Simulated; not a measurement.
# The (100) face of WSi2 (18-atom slab): surface electronic structure, part 4 of 4

Aim: the bands that angle-resolved photoemission would see on the (100) face of WSi2 (18-atom slab), and the vacuum level. Spin–orbit coupling is left out of the bands unless a step names it.

DFT, PBE, plane-wave PAW, scalar-relativistic; PAW set soft_1.

So far. Step 2 (The crystal that the slab is cut from): The run ends at a pressure of 3.36 GPa, with forces up to 0.044 eV/Å. Step 4 (Bands by layer): The largest force component on a free atom is 0.028 eV/Å, so the atoms are at rest for these settings too. At the Fermi level the DOS is 9.46 states/eV a cell, and on the broadened curves W 5d holds 62 % of the total there.

### Step 10. Z+1 stand-in on atom 15

System of this step: Si23PW12. The cell holds 36 atoms: 23 Si, 12 W and 1 P. Cell: a = 6.428 Å, b = 7.830 Å, c = 24.035 Å, α = 90.0°, β = 90.0°, γ = 90.0°. It derives from Si2W. Regions: L1, 6 atoms (4 Si and 2 W); L2, 6 atoms (4 Si and 2 W); L3, 6 atoms (2 W, 1 P and 3 Si); mid, 6 atoms (4 Si and 2 W); rest, 12 atoms (4 W and 8 Si). Vacuum lies along c.

The same swap on atom 15.

Input file input.yaml:

```yaml
crystal:
  lattice:
    - [6.4276, 0.0, 0.0]
    - [0.0, 7.8299, 0.0]
    - [0.0, 0.0, 24.0345]
  atoms:
    - { symbol: Si, position: [0.5, 0.6732707131, 0.6675786512] }
    - { symbol: Si, position: [1.0, 0.6732707131, 0.6675786512] }
    - { symbol: Si, position: [0.5, 0.3267292869, 0.6675786512] }
    - { symbol: Si, position: [1.0, 0.3267292869, 0.6675786512] }
    - { symbol: W, position: [0.5, 1.0, 0.6622990015] }
    - { symbol: W, position: [1.0, 1.0, 0.6622990015] }
    - { symbol: Si, position: [0.25, 0.8308731317, 0.6024774743] }
    - { symbol: Si, position: [0.75, 0.8308731317, 0.6024774743] }
    - { symbol: Si, position: [0.25, 0.1691268683, 0.6024774743] }
    - { symbol: Si, position: [0.75, 0.1691268683, 0.6024774743] }
    - { symbol: W, position: [0.25, 0.5, 0.5998662216] }
    - { symbol: W, position: [0.75, 0.5, 0.5998662216] }
    - { symbol: Si, position: [0.5, 0.6653, 0.533429029] }
    - { symbol: Si, position: [1.0, 0.6653, 0.533429029] }
    - { symbol: P, position: [0.5, 0.3347, 0.533429029] }
    - { symbol: Si, position: [1.0, 0.3347, 0.533429029] }
    - { symbol: W, position: [0.5, 1.0, 0.533429029] }
    - { symbol: W, position: [1.0, 1.0, 0.533429029] }
    - { symbol: Si, position: [0.25, 0.8347, 0.466570971] }
    - { symbol: Si, position: [0.75, 0.8347, 0.466570971] }
    - { symbol: Si, position: [0.25, 0.1653, 0.466570971] }
    - { symbol: Si, position: [0.75, 0.1653, 0.466570971] }
    - { symbol: W, position: [0.25, 0.5, 0.466570971] }
    - { symbol: W, position: [0.75, 0.5, 0.466570971] }
    - { symbol: W, position: [0.5, 1.0, 0.4001337784] }
    - { symbol: W, position: [1.0, 1.0, 0.4001337784] }
    - { symbol: Si, position: [0.5, 0.6691268683, 0.3975225257] }
    - { symbol: Si, position: [1.0, 0.6691268683, 0.3975225257] }
    - { symbol: Si, position: [0.5, 0.3308731317, 0.3975225257] }
    - { symbol: Si, position: [1.0, 0.3308731317, 0.3975225257] }
    - { symbol: Si, position: [0.25, 0.8267292869, 0.3324213488] }
    - { symbol: Si, position: [0.75, 0.8267292869, 0.3324213488] }
    - { symbol: Si, position: [0.25, 0.1732707131, 0.3324213488] }
    - { symbol: Si, position: [0.75, 0.1732707131, 0.3324213488] }
    - { symbol: W, position: [0.25, 0.5, 0.3377009985] }
    - { symbol: W, position: [0.75, 0.5, 0.3377009985] }
kpoints:
  mp_grid: { grid: [6, 6, 1] }
scf:
  occupations: { method: fermi_dirac, width: 0.05 }
  n_extra_bands: 16
hamiltonian:
  xc: pbe
  pseudopotentials: { kind: paw, paw: { folder: soft_1 } }
output:
  forces: true
  write_potential: true
  volumetric_format: []
efield:
  axis: 3
  dipole_correction: true
```

The run is started by

```console
dft run input.yaml --threads 4 --pin off --max-ram 14336MiB --backend cpu --events-out ev --progress --plain --runs-dir out
```

Numbers of over 12 decimals in the logs are rounded to 6 here.

What it wrote:

```text
[...]
Crystal: 36 atoms, lattice volume = 1209.595 Å³
Basis set: ecut = 420 eV, 23627 PW (Γ), exchange–correlation on 90×108×324 points (8 copies of the dense FFT grid, shifted against one another)
Bands: 149, of which v1, the nominal top of the filled ones, is band 133 counted from 1 (132 counted from 0)
Symmetry: 2 space group operations
[...]
k-point 0: bands = [... 129 lower, 3.5978, 3.8119, 3.8498, 3.8532, 3.9407, 3.9846, 4.0203, 4.5495, ... 12 higher]
  k-point 1: bands = [... 129 lower, 3.3674, 3.8192, 3.8687, 3.8831, 3.8922, 4.1667, 4.2456, 4.5611, ... 12 higher]
  k-point 2: bands = [... 129 lower, 3.5564, 3.5683, 3.8199, 3.9417, 3.9437, 4.3826, 4.4294, 4.5525, ... 12 higher]
  k-point 15: bands = [... 129 lower, 2.9711, 2.9775, 2.9814, 3.6071, 3.6369, 3.6434, 3.6494, 4.4638, ... 12 higher]
[key lines of the parts left out:]
SCF converged after 11 iterations
Free energy (F): -140005.772213 eV
Fermi energy:    3.664410 eV
Dipole field:    D = -0.000544 V/Å  (p = -0.003637 e·Å, saw-weighted, corrected)
Work function:   Φ+ = 4.9259 eV   Φ− = 4.9128 eV
```

The job ended after 4.1 min (4 threads of Intel Xeon at 2.50GHz (Skylake/Cascade Lake), shared host; peak memory 4.5 GiB; 16 min of CPU time).

Numbers from this step:

| Item | Value |
| --- | --- |
| free energy | -140005.7722 eV |
| energy at zero smearing | -140005.6893 eV |
| smearing term TS | 0.1658 eV |
| Fermi energy | 3.664 eV |
| symmetry operations | 2 |

### Step 11. Shifts from the Z+1 runs

An atom with a screened core hole acts like the next element, so the difference of two such total energies is the shift between the two sites; positive is more bound. Shifts count from the last listed atom of each element.

```tsv
atom	region	replaced by	shell meant	free energy (eV)	shift (eV)
W5	layer 1	Re	4f	-140369.685	-0.09
W11	layer 2	Re	4f	-140369.722	-0.13
W17	layer 3	Re	4f	-140369.594	+0.00
Si3	layer 1	P	2p	-140006.348	-0.58
Si9	layer 2	P	2p	-140005.917	-0.14
Si15	layer 3	P	2p	-140005.772	+0.00
```

The stand-in's nearest image is 6.4 Å away. The method gives no absolute levels and the same shift for every shell of an atom.

### Step 12. Summary of results

```json
{"work function": "4.91 eV", "W 5d centre of the filled part above −10 eV, from the plotted curve, layer 1": "-2.29 eV", "W 5d centre of the filled part above −10 eV, from the plotted curve, layer 3": "-3.02 eV", "W 5d centre of the filled part above −10 eV, from the plotted curve, middle": "-3.02 eV", "W core shifts among the listed atoms, from the last listed one": "-0.13 to +0.00 eV", "Si core shifts among the listed atoms, from the last listed one": "-0.58 to +0.00 eV"}
```

The Fermi level of the (100) face of WSi2 (18-atom slab) lies 4.91 eV below the vacuum. Only the strongest levels a point were stored, too few to count surface states. Core shifts by the Z+1 route: W -0.13 to +0.00 eV; Si -0.58 to +0.00 eV. Among the sites run, the most bound Si 2p level is that of Si15 (layer 3), bonded to 5 W and 5 Si; the least bound, 0.58 eV shallower, that of Si3 (layer 1), bonded to 3 W and 3 Si. That is the order that electronegative neighbours give as a rule, though screening of the hole enters too. At 21.2 eV the valence spectrum has its highest listed peaks within 10.8 eV at 0.5 eV (W 5d) and 2.1 eV (W 5d). At 1486.7 eV the valence spectrum has its highest listed peaks within 13 eV at 0.5 eV (W 5d) and 2.1 eV (W 5d). The shell named is the one with most of the intensity, cross sections included, not always the one with most states there. Spin–orbit coupling is left out, which matters for the heavy atoms here. The slab's own atoms span 8.1 Å, so bulk bands appear as a few quantum-well levels, and states of the two faces can mix.

[Logs are printed without paths, hosts, clocks, repeated set-up lines and the standing remarks that a program may print on its own settings, such as how far it seeks lower states.]

[Hosts, paths, dates, database ids (printed as entryN), source tags and the programs' standing remarks are cut or masked in the printed files.]

[Maps of the electrostatic potential energy from the program leave out the sawtooth potential of an applied field or a dipole correction, so their vacuum need not be flat; work functions include it.]
